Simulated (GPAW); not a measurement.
Two runs on NH4Br (P-43m).

It takes space group P-43m (No. 215, cubic). The conventional cell has a = 4.000 Å, b = 4.000 Å, c = 4.000 Å, α = 90.00°, β = 90.00°, γ = 90.00°. H has 1 N at 1.03 Å nearest. Br has 4 H at 2.44 Å nearest. Nearest to N lie 4 H at 1.03 Å. Farther neighbours and most contacts between anions are not listed.

```
H Br N
1.0
     4.00000    0.00000    0.00000
     0.00000    4.00000    0.00000
     0.00000    0.00000    4.00000
H Br N
4 1 1
Direct
  0.14800 0.14800 0.14800
  0.14800 0.85200 0.85200
  0.85200 0.85200 0.14800
  0.85200 0.14800 0.85200
  0.50000 0.50000 0.50000
  0.00000 0.00000 0.00000
```

The cell and positions come from the Crystallography Open Database and are kept as given unless a step says otherwise.

The first (GPAW, G0W0 on LDA, PAW, 4×4×4 mesh, 191 bands, screening to 120 eV, Godby-Needs plasmon pole) moved the gap on the mesh from 3.94 eV to 6.40 eV.

Question: What gap does the second give (GPAW, G0W0 on LDA, PAW, 4×4×4 mesh, 191 bands, screening to 120 eV, full frequency, Hilbert transform)?

6.39 eV, that is −0.01 eV from the first. These two treatments agree here; that need not hold for other pole counts or grids.

These stock PAW sets were not made for GW; the filled d or f shell of Br lies in the frozen core, which bears on start and correction.

In the G0W0 run levels were corrected at 2 k points alone, so a gap called «on the mesh» is the least over those, and an edge elsewhere would be missed.

Wall times in the study that this comes from, which may hold more runs than are used here (GPAW, LDA, H4BrN, 6 atoms, cutoff 600 eV), all on 4 MPI ranks of Arm Neoverse V1, shared host:

| run | k-mesh | bands | screening cutoff | frequencies | wall time |
| --- | --- | --- | --- | --- | --- |
| SCF | 6×6×6 | – | – | – | 6 s |
| states at fixed density | 4×4×4 | 421 | – | – | 35 s |
| G0W0 | 4×4×4 | 191 | 120 eV | plasmon pole | 64 s |
| G0W0 | 4×4×4 | 191 | 120 eV | full frequency | 2.1 min |

Each time is that of one step. Some steps read the files of earlier runs, which need not all be listed here.

[Paths, hosts, dates, memory and timing lines, banners, echoed tables and standing remarks are left out of the program output.]

[Logs are printed without paths, hosts, clocks, repeated set-up lines and the standing remarks that a program may print on its own settings, such as how far it seeks lower states.]

[Runs of the session that timed out or met a known fault of the program may be left out.]

[Hosts, paths, dates, database ids (printed as entryN), source tags and the programs' standing remarks are cut or masked in the printed files.]
